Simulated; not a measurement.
# Squeezing and shearing R-3 (COD entry) BaTiB2O6, displaced supercell (120 atoms)

How stiff is R-3 (COD entry) BaTiB2O6, displaced supercell (120 atoms), and how do its levels respond to strain?

Calculated with an electronic-structure code; Kohn-Sham DFT, PBE, PAW (set soft_1), plane waves.

### Step 1. The structure

The cell holds 120 atoms: 12 Ba, 12 Ti, 24 B and 72 O. Cell: a = 10.041 Å, b = 10.085 Å, c = 16.384 Å, α = 90.0°, β = 90.0°, γ = 120.4°. It derives from BaTiB2O6 (R-3, COD entry), repeated 2×2×1. R-3 (COD entry) BaTiB2O6 (cell 5.021, 5.021, 16.38, 90, 90, 120), 2 x 2 x 1 conventional cells, xy shear strain -1 %; every coordinate displaced by a Gaussian of 0.03 Å.

What the set-up can't give: The Brillouin zone is sampled at Γ only. The levels lack spin–orbit coupling, which is large for the heavy elements here.

### Step 2. Single point at the start

The forces at the start show how far the geometry lies from a minimum of this functional.

input.yaml reads:

```yaml
crystal:
  lattice:
    - [10.041, -0.0502, 0.0]
    - [-5.06398, 8.72086, 0.0]
    - [0.0, 0.0, 16.3844]
  atoms:
    - { symbol: Ba, position: [0.99904, 0.0017, 0.99949] }
    - { symbol: Ba, position: [0.33048, 0.1628, 0.33367] }
    - { symbol: Ba, position: [0.17168, 0.33599, 0.66781] }
    - { symbol: Ti, position: [0.16829, 0.33433, 0.16332] }
    - { symbol: Ti, position: [0.5022, 0.9994, 0.49926] }
    - { symbol: Ti, position: [0.33218, 0.1672, 0.83365] }
    - { symbol: B, position: [0.00061, 0.00057, 0.23553] }
    - { symbol: B, position: [0.33484, 0.16632, 0.56772] }
    - { symbol: B, position: [0.16503, 0.33363, 0.89918] }
    - { symbol: B, position: [0.99479, 0.99404, 0.7659] }
    - { symbol: B, position: [0.32932, 0.16687, 0.10212] }
    - { symbol: B, position: [0.16767, 0.33453, 0.43069] }
    - { symbol: O, position: [0.06168, 0.15703, 0.23656] }
    - { symbol: O, position: [0.34619, 0.40365, 0.23684] }
    - { symbol: O, position: [0.09173, 0.43074, 0.23787] }
    - { symbol: O, position: [0.39427, 0.31858, 0.5707] }
    - { symbol: O, position: [0.17803, 0.07759, 0.57011] }
    - { symbol: O, position: [0.43383, 0.10698, 0.56758] }
    - { symbol: O, position: [0.22262, 0.48389, 0.90617] }
    - { symbol: O, position: [0.00506, 0.23363, 0.90752] }
    - { symbol: O, position: [0.25316, 0.26557, 0.90146] }
    - { symbol: O, position: [0.43646, 0.34986, 0.76194] }
    - { symbol: O, position: [0.15666, 0.09201, 0.76502] }
    - { symbol: O, position: [0.4145, 0.06809, 0.76179] }
    - { symbol: O, position: [0.27338, 0.01046, 0.09569] }
    - { symbol: O, position: [0.4831, 0.25241, 0.10087] }
    - { symbol: O, position: [0.24311, 0.23023, 0.09425] }
    - { symbol: O, position: [0.10271, 0.17332, 0.42971] }
    - { symbol: O, position: [0.32268, 0.42361, 0.42548] }
    - { symbol: O, position: [0.07497, 0.39637, 0.42712] }
    - { symbol: Ba, position: [0.99824, 0.50051, 0.99661] }
    - { symbol: Ba, position: [0.33549, 0.66594, 0.3344] }
    - { symbol: Ba, position: [0.17097, 0.83566, 0.66709] }
    - { symbol: Ti, position: [0.16772, 0.83328, 0.16329] }
    - { symbol: Ti, position: [0.49462, 0.49975, 0.50005] }
    - { symbol: Ti, position: [0.32842, 0.66398, 0.83346] }
    - { symbol: B, position: [0.99995, 0.49273, 0.23387] }
    - { symbol: B, position: [0.3325, 0.66449, 0.56812] }
    - { symbol: B, position: [0.16606, 0.82731, 0.90004] }
    - { symbol: B, position: [0.99728, 0.49924, 0.76295] }
    - { symbol: B, position: [0.32727, 0.6687, 0.0986] }
    - { symbol: B, position: [0.16434, 0.82879, 0.43299] }
    - { symbol: O, position: [0.06092, 0.65559, 0.23629] }
    - { symbol: O, position: [0.3429, 0.91025, 0.23752] }
    - { symbol: O, position: [0.09577, 0.93716, 0.23477] }
    - { symbol: O, position: [0.39333, 0.8204, 0.56906] }
    - { symbol: O, position: [0.17552, 0.57037, 0.56853] }
    - { symbol: O, position: [0.43195, 0.60567, 0.57074] }
    - { symbol: O, position: [0.23334, 0.99365, 0.90202] }
    - { symbol: O, position: [0.01137, 0.74084, 0.90268] }
    - { symbol: O, position: [0.25621, 0.76918, 0.90333] }
    - { symbol: O, position: [0.43456, 0.8472, 0.76655] }
    - { symbol: O, position: [0.154, 0.5935, 0.76181] }
    - { symbol: O, position: [0.40186, 0.56181, 0.76087] }
    - { symbol: O, position: [0.26521, 0.5083, 0.10116] }
    - { symbol: O, position: [0.49176, 0.76057, 0.098] }
    - { symbol: O, position: [0.23644, 0.72992, 0.09534] }
    - { symbol: O, position: [0.10086, 0.67488, 0.42722] }
    - { symbol: O, position: [0.321, 0.92842, 0.428] }
    - { symbol: O, position: [0.06915, 0.89235, 0.4318] }
    - { symbol: Ba, position: [0.49825, 0.9983, 0.99985] }
    - { symbol: Ba, position: [0.83433, 0.166, 0.33621] }
    - { symbol: Ba, position: [0.66404, 0.3366, 0.66809] }
    - { symbol: Ti, position: [0.66971, 0.34047, 0.16543] }
    - { symbol: Ti, position: [0.00447, 0.00395, 0.4991] }
    - { symbol: Ti, position: [0.83858, 0.16907, 0.8339] }
    - { symbol: B, position: [0.4989, 0.00135, 0.23466] }
    - { symbol: B, position: [0.83297, 0.1677, 0.56886] }
    - { symbol: B, position: [0.66143, 0.32586, 0.90009] }
    - { symbol: B, position: [0.50427, 0.99733, 0.76398] }
    - { symbol: B, position: [0.83353, 0.16221, 0.09787] }
    - { symbol: B, position: [0.66703, 0.33127, 0.43183] }
    - { symbol: O, position: [0.56491, 0.1585, 0.23955] }
    - { symbol: O, position: [0.84211, 0.40698, 0.23646] }
    - { symbol: O, position: [0.59234, 0.43456, 0.23761] }
    - { symbol: O, position: [0.89532, 0.32261, 0.5693] }
    - { symbol: O, position: [0.67298, 0.0693, 0.56885] }
    - { symbol: O, position: [0.92169, 0.09296, 0.56856] }
    [... 36 atom lines left out ...]
    - { symbol: O, position: [0.76992, 0.50747, 0.09739] }
    - { symbol: O, position: [0.99431, 0.75976, 0.09865] }
    - { symbol: O, position: [0.74416, 0.73779, 0.09792] }
    - { symbol: O, position: [0.60596, 0.67435, 0.43012] }
    - { symbol: O, position: [0.82763, 0.93219, 0.43369] }
    - { symbol: O, position: [0.57417, 0.89575, 0.43359] }
kpoints:
  mp_grid: { grid: [1, 1, 1] }
hamiltonian:
  xc: pbe
  pseudopotentials: { kind: paw, paw: { folder: soft_1 } }
scf:
  occupations: { method: fixed }
output:
  forces: true
```

Command:

```
dft run input.yaml --threads 4 --pin off --max-ram 8192MiB --backend cpu --events-out ev --progress --plain --runs-dir out
```

Numbers of over 12 decimals in the logs are rounded to 6 here.

The log of the run:

```text
Engine: dft, aarch64-unknown-linux-gnu
Pseudopotentials: kind: paw
Pseudopotential: Ba, paw, valence charge 10, recommended cutoff 420 eV (normal), soft_1/Ba.paw
Pseudopotential: Ti, paw, valence charge 12, recommended cutoff 420 eV (normal), soft_1/Ti.paw
Pseudopotential: B, paw, valence charge 3, recommended cutoff 420 eV (normal), soft_1/B.paw
Pseudopotential: O, paw, valence charge 6, recommended cutoff 420 eV (normal), soft_1/O.paw
Functional definition: PBE
  parameter kappa = 0.804
  parameter beta = 0.066725
  exchange = pbe_x(kappa = kappa, mu = beta*pi^2/3)
  correlation = pbe_c(beta = beta)
Crystal: 120 atoms, lattice volume = 1430.554 Å³
Basis set: ecut = 420 eV, 27917 PW (Γ), exchange–correlation on 144×144×240 points (8 copies of the dense FFT grid, shifted against one another)
Bands: 504, of which v1, the nominal top of the filled ones, is band 384 counted from 1 (383 counted from 0)
Symmetry: 1 space group operations
Space group: P1 (ITA 1), of the structure as read, at distance tolerance 1.1e-4 Å
k-points: 1
Non-local potential: Ba, projectors of the file, l = 0: 3, l = 1: 2, l = 2: 2, l = 3: 2
Non-local potential: Ti, projectors of the file, l = 0: 3, l = 1: 2, l = 2: 3, l = 3: 1
Non-local potential: B, projectors of the file, l = 0: 2, l = 1: 2, l = 2: 1
Non-local potential: O, projectors of the file, l = 0: 2, l = 1: 2, l = 2: 1
PAW form: soft (Blöchl's): semilocal exchange-correlation on the pseudo side does not see the compensation charge
PAW one-centre angular grid: Ba, 194 points (default); XC on 64 Gauss nodes
PAW one-centre angular grid: Ti, 590 points (default); XC on 64 Gauss nodes
PAW one-centre angular grid: B, 110 points (default); XC on 64 Gauss nodes
PAW one-centre angular grid: O, 110 points (default); XC on 64 Gauss nodes
Initial density: superposition of atomic densities (chi_scale 0.1, normalization cell, long waves kept (reshape's long-wave potential 0.12 eV rms))
Initial wavefunctions: pseudopotential atomic-orbital guess
Functional: x = pbe(κ = 0.804, μ = 0.219515), c = pbe(β = 0.066725)
SCF iter   1: F=—  HF=-146161.872159 eV  |F-HF|=—  |Δ(HF+E_count)|=         —  Δρ=7.11e-2  dr2=7.71e1  ethr=3.10e-3  ⟨swp⟩=5.0  Hψ=1404  notcnv=0  defer=115
preconditioner: auto → Resta (q_TF=auto, 2.460 Å⁻¹)  ε∞=4.5  [insulator: Δε(μ)=2.471 eV  Ē_g=13.276 eV  n_scr=368 (ndim 8)  ℏωp=25.0 eV  f_vac=0.000  ε∞_Penn≈4.5]
SCF iter   2: F=—  HF=-146147.650216 eV  |F-HF|=—  |Δ(HF+E_count)|=    1.42e1  Δρ=3.71e-2  dr2=2.08e1  ethr=3.10e-3  ⟨swp⟩=2.0  Hψ=840  notcnv=0  defer=116
SCF iter   3: F=—  HF=-146144.297302 eV  |F-HF|=—  |Δ(HF+E_count)|=    3.35e0  Δρ=2.14e-2  dr2=8.88e0  ethr=2.71e-3  ⟨swp⟩=3.0  Hψ=648  notcnv=0  defer=117
SCF iter   4: F=—  HF=-146142.713604 eV  |F-HF|=—  |Δ(HF+E_count)|=    1.58e0  Δρ=5.40e-3  dr2=5.67e-1  ethr=1.16e-3  ⟨swp⟩=3.0  Hψ=769  notcnv=0  defer=117
SCF iter   5: F=—  HF=-146142.835513 eV  |F-HF|=—  |Δ(HF+E_count)|=   1.22e-1  Δρ=2.75e-3  dr2=8.69e-2  ethr=7.39e-5  ⟨swp⟩=3.0  Hψ=647  notcnv=0  defer=118
SCF iter   6: F=—  HF=-146142.932430 eV  |F-HF|=—  |Δ(HF+E_count)|=   9.69e-2  Δρ=2.06e-3  dr2=5.71e-2  ethr=1.13e-5  ⟨swp⟩=4.0  Hψ=779  notcnv=0  defer=118
SCF iter   7: F=—  HF=-146142.928407 eV  |F-HF|=—  |Δ(HF+E_count)|=   4.02e-3  Δρ=3.85e-4  dr2=2.09e-3  ethr=7.44e-6  ⟨swp⟩=4.0  Hψ=767  notcnv=0  defer=118
SCF iter   8: F=—  HF=-146142.931315 eV  |F-HF|=—  |Δ(HF+E_count)|=   2.91e-3  Δρ=3.04e-4  dr2=1.25e-3  ethr=2.72e-7  ⟨swp⟩=3.0  Hψ=776  notcnv=0  defer=118
SCF iter   9: F=—  HF=-146142.931512 eV  |F-HF|=—  |Δ(HF+E_count)|=   1.97e-4  Δρ=5.23e-5  dr2=3.82e-5  ethr=1.63e-7  ⟨swp⟩=2.0  Hψ=775  notcnv=0  defer=118
SCF iter  10: F=—  HF=-146142.930704 eV  |F-HF|=—  |Δ(HF+E_count)|=   8.09e-4  Δρ=2.40e-5  dr2=7.68e-6  ethr=4.97e-9  ⟨swp⟩=2.0  Hψ=844  notcnv=0  defer=117
SCF iter  11: F=—  HF=-146142.930711 eV  |F-HF|=—  |Δ(HF+E_count)|=   7.01e-6  Δρ=2.25e-5  dr2=7.11e-6  ethr=1.00e-9  ⟨swp⟩=2.0  Hψ=771  notcnv=0  defer=117
SCF iter  12: F=—  HF=-146142.930710 eV  |F-HF|=—  |Δ(HF+E_count)|=   6.95e-7  Δρ=5.74e-6  dr2=4.95e-7  ethr=9.26e-10  ⟨swp⟩=2.0  Hψ=770  notcnv=0  defer=117
SCF iter  13: F=-146142.930710 eV  HF=-146142.930710 eV  |F-HF|=3.15e-8  |Δ(HF+E_count)|=   1.18e-7  Δρ=1.68e-6  dr2=3.77e-8  ethr=1.30e-11  ⟨swp⟩=4.0  Hψ=1489  notcnv=0
SCF 1 converged in 13 iterations: F = -146142.930710 eV  dr2 = 3.77e-8
  greatest PAW one-centre occupation: 0.999 electrons in one spin orbital (limit 2), on the Ti atom at site 35 (counted from 0), in its partial waves of l = 0
SCF converged after 13 iterations
Free energy (F): -146142.930710 eV
Harris-Foulkes:  -146142.930710 eV  (|F-HF|=3.15e-8)
Internal energy: -146142.930710 eV  (E = F + TS)
E sigma→0 (E₀):  -146142.930710 eV
Fermi energy:    7.391123 eV
--- Per-component energies (eV) ---
  E_band       = -3855.954076
  E_kinetic    = 18723.660343
  E_local      = -49568.676180  (includes V_loc(G=0)·N_el)
  E_nonlocal   = 5791.328534
  E_hartree    = 18896.856731
  E_xc         = -9740.355207
  E_vxc        = -10817.999179  (∫ρ·V_xc dr)
  E_paw        = -88455.000852  (= ΣΔE_a)
  E_vpaw       = -5778.034356  (= ΣTr[D̂ρ^β])
  E_aug_tail   = 0.056308  (compensation charges beyond the density's cutoff)
  E_ewald      = -41790.800387
  E_smearing   = -0.000000  (= −TS)
  E_closure    = -0.000000  (closes the sum)
  Σ components = -146142.930710   (vs F -146142.930710, Δ=0.00e0)
--- Forces (eV/Å), atoms counted from 1 ---
  atom   1  Ba     0.10750177    -0.08747213    -0.13818057
  atom   2  Ba     0.36062215     0.01913216    -0.18228472
  atom   3  Ba    -0.10600993    -0.49693994    -0.22611746
  atom   4  Ti     0.15881607    -0.79446299     1.78039337
  atom   5  Ti    -0.62044980     0.18037862    -0.54872475
  atom   6  Ti     0.21171379    -1.26983551    -0.81423391
  atom   7  B      0.45555683     0.20809409    -0.74917957
  atom   8  B      0.83801808    -1.19877609    -0.35097372
  atom   9  B     -0.12716024    -2.26641746     0.73231319
  atom  10  B      0.21021922     1.35370665    -0.08717177
  atom  11  B      1.77015298    -1.49425910    -0.40584696
  atom  12  B     -0.34053207    -1.59387777    -0.12435187
  atom  13  O      0.24999266    -0.49725276     0.40973472
  atom  14  O     -1.24954207    -0.77459927     0.07529055
[...]
atom 119  O     -1.85178863    -1.57555705    -1.22224396
  atom 120  O      1.65158953    -1.49887216    -0.85135370
  max |Σ_I F_I| component: 1.52e-5 eV/Å
```

The job ended after 30 s (4 threads of Arm Neoverse V1, shared host; peak memory 2.1 GiB).

The r.m.s. force at the start is 1.1 eV/Å.

### Step 3. Cell and atoms relaxed

The cell is relaxed with the atoms, since the starting lattice needn't suit this functional.

input.yaml reads:

```yaml
crystal:
  lattice:
    - [10.041, -0.0502, 0.0]
    - [-5.06398, 8.72086, 0.0]
    - [0.0, 0.0, 16.3844]
  atoms:
    [... the 120 atom lines of step 2 ...]
kpoints:
  mp_grid: { grid: [1, 1, 1] }
hamiltonian:
  xc: pbe
  pseudopotentials: { kind: paw, paw: { folder: soft_1 } }
scf:
  occupations: { method: fixed }
output:
  forces: true
relax:
  f_tol: 0.05
  max_steps: 150
  cell: {}
```

The log of the run:

```text
[...]
Crystal: 120 atoms, lattice volume = 1430.554 Å³
Basis set: ecut = 420 eV, 27917 PW (Γ), exchange–correlation on 144×144×240 points (8 copies of the dense FFT grid, shifted against one another)
Bands: 504, of which v1, the nominal top of the filled ones, is band 384 counted from 1 (383 counted from 0)
Symmetry: 1 space group operations
[...]
k-points: 1
[...]
SCF iter   1: F=—  HF=-146161.872159 eV  |F-HF|=—  |Δ(HF+E_count)|=         —  Δρ=7.11e-2  dr2=7.71e1  ethr=3.10e-3  ⟨swp⟩=5.0  Hψ=1404  notcnv=0  defer=115
[...]
SCF iter  13: F=-146142.930710 eV  HF=-146142.930710 eV  |F-HF|=3.15e-8  |Δ(HF+E_count)|=   1.18e-7  Δρ=1.68e-6  dr2=3.77e-8  ethr=1.30e-11  ⟨swp⟩=4.0  Hψ=1489  notcnv=0
SCF 1 converged in 13 iterations: F = -146142.930710 eV  dr2 = 3.77e-8
[...]
relax step   1: F+E_penalty+E_count = -146142.93071036 eV  Δ(F+E_penalty+E_count) = +0.000e0 eV  max|allowed force component| = 4.440e0 eV/Å  Δτ_max = 0.0000 Å  P = +6.867 GPa  Ω = 1430.554 Å³  (13 SCF iters, dr2 threshold 1.00e-7 eV, accepted)
[... from here on, the SCF cycles and remarks between the steps are left out ...]
relax step   2: F+E_penalty+E_count = -146146.61666268 eV  Δ(F+E_penalty+E_count) = -3.686e0 eV  max|allowed force component| = 2.017e0 eV/Å  Δτ_max = 0.1979 Å  P = +1.065 GPa  Ω = 1482.939 Å³  energy of the carried Pulay correction = -1.214e-1 eV  (9 SCF iters, dr2 threshold 1.20e-5 eV, accepted)
relax step   3: F+E_penalty+E_count = -146148.18518244 eV  Δ(F+E_penalty+E_count) = -1.569e0 eV  max|allowed force component| = 6.286e-1 eV/Å  Δτ_max = 0.2000 Å  P = -0.434 GPa  Ω = 1470.544 Å³  energy of the carried Pulay correction = -9.310e-2 eV  (9 SCF iters, dr2 threshold 1.20e-5 eV, accepted)
relax step   4: F+E_penalty+E_count = -146148.46084748 eV  Δ(F+E_penalty+E_count) = -2.757e-1 eV  max|allowed force component| = 4.738e-1 eV/Å  Δτ_max = 0.0699 Å  P = -0.623 GPa  Ω = 1494.953 Å³  energy of the carried Pulay correction = -1.487e-1 eV  (8 SCF iters, dr2 threshold 1.20e-5 eV, accepted)
relax step   5: F+E_penalty+E_count = -146148.59516778 eV  Δ(F+E_penalty+E_count) = -1.343e-1 eV  max|allowed force component| = 2.743e-1 eV/Å  Δτ_max = 0.0620 Å  P = -0.022 GPa  Ω = 1487.122 Å³  energy of the carried Pulay correction = -1.310e-1 eV  (7 SCF iters, dr2 threshold 1.20e-5 eV, accepted)
relax step   6: F+E_penalty+E_count = -146148.61840037 eV  Δ(F+E_penalty+E_count) = -2.323e-2 eV  max|allowed force component| = 1.535e-2 eV/Å  Δτ_max = 0.0301 Å  P = -0.001 GPa  Ω = 1486.831 Å³  energy of the carried Pulay correction = -1.303e-1 eV  (7 SCF iters, dr2 threshold 4.70e-6 eV, accepted)
relax step   7: F+E_penalty+E_count = -146148.80455460 eV  Δ(F+E_penalty+E_count) = -1.862e-1 eV  max|allowed force component| = 1.537e-2 eV/Å  Δτ_max = 0.0000 Å  P = +0.229 GPa  Ω = 1486.831 Å³  stress off target by 3.90e-1 GPa  SCF on the basis re-selected at this cell (its energy is not comparable with the rows above)  (8 SCF iters)
relax step   8: F+E_penalty+E_count = -146148.80129697 eV  Δ(F+E_penalty+E_count) = +3.258e-3 eV  max|allowed force component| = 5.288e-3 eV/Å  Δτ_max = 0.0130 Å  P = +0.031 GPa  Ω = 1491.646 Å³  energy of the carried Pulay correction = -1.229e-2 eV  (7 SCF iters, dr2 threshold 3.80e-7 eV, accepted)
relax step   9: F+E_penalty+E_count = -146148.79950722 eV  Δ(F+E_penalty+E_count) = +1.790e-3 eV  max|allowed force component| = 4.078e-3 eV/Å  Δτ_max = 0.0037 Å  P = +0.004 GPa  Ω = 1492.445 Å³  energy of the carried Pulay correction = -1.436e-2 eV  (8 SCF iters, dr2 threshold 8.12e-9 eV, accepted)
relax step  10: F+E_penalty+E_count = -146148.81118137 eV  Δ(F+E_penalty+E_count) = -1.167e-2 eV  max|allowed force component| = 4.078e-3 eV/Å  Δτ_max = 0.0000 Å  P = +0.010 GPa  Ω = 1492.445 Å³  stress off target by 3.13e-2 GPa  SCF on the basis re-selected at this cell (its energy is not comparable with the rows above)  (6 SCF iters)
[...]
SCF converged after 6 iterations
Free energy (F): -146148.811181 eV
[...]
Internal energy: -146148.811181 eV  (E = F + TS)
E sigma→0 (E₀):  -146148.811181 eV
Fermi energy:    6.128511 eV
[...]
--- Forces (eV/Å), atoms counted from 1 ---
  atom   1  Ba    -0.00008418    -0.00076504     0.00071022
  atom   2  Ba     0.00013899     0.00056381     0.00143086
  atom   3  Ba    -0.00050872     0.00101976     0.00104642
  atom   4  Ti    -0.00094404    -0.00123451     0.00087404
  atom   5  Ti     0.00072886     0.00162364    -0.00045794
  atom   6  Ti     0.00064281     0.00113939    -0.00211597
  atom   7  B     -0.00198373     0.00012097    -0.00039307
  atom   8  B     -0.00028384    -0.00027322     0.00248156
  atom   9  B      0.00102933     0.00286888     0.00085757
  atom  10  B      0.00152327    -0.00062780     0.00034854
  atom  11  B     -0.00031100     0.00040180     0.00196909
  atom  12  B      0.00040544    -0.00206949     0.00035915
  atom  13  O      0.00019929     0.00021930    -0.00099092
  atom  14  O     -0.00003727     0.00102259     0.00036233
[...]
atom 119  O      0.00034564    -0.00002793    -0.00030319
  atom 120  O     -0.00007196    -0.00005645     0.00027134
  max |Σ_I F_I| component: 3.88e-6 eV/Å
--- Stress (GPa, compression-positive) ---
        0.001790       0.002387       0.000997
        0.002375      -0.002054      -0.000227
        0.000997      -0.000226       0.031278
  P = ⅓ Tr σ = 0.0103 GPa (0.103 kbar)
--- Relaxed structure (8 steps of the walk, 8 accepted, 2 SCFs on fresh bases) ---
  F+E_penalty+E_count = -146148.81118137 eV   max|allowed force component| = 4.078e-3 eV/Å   (the final SCF, on the basis selected at the relaxed cell)
  cell:  # Å, volume = 1492.4447 Å³
    - [10.083137, -0.000195626, 0.000187581]
    - [-5.041743, 8.732427, 0.000220452]
    - [0.000309054, 0.000593636, 16.950109]
  atoms:
    - { symbol: Ba, position: [0.999551, -0.000596688, 0.999669] }
    - { symbol: Ba, position: [0.332927, 0.166141, 0.332982] }
    - { symbol: Ba, position: [0.166184, 0.332650, 0.666313] }
    - { symbol: Ti, position: [0.166199, 0.332758, 0.166331] }
[...]
- { symbol: O, position: [0.558601, 0.879251, 0.431271] }
```

The job ended after 3.8 min (4 threads; peak memory 2.2 GiB; 15 min of CPU time).

The relaxation converged after 8 steps, with a largest force component of 0.0041 eV/Å.

[end of part 1 of 3]

[Logs are printed without paths, hosts, clocks, repeated set-up lines and the standing remarks that a program may print on its own settings, such as how far it seeks lower states.]

[Hosts, paths, dates, database ids (printed as entryN), source tags and the programs' standing remarks are cut or masked in the printed files.]
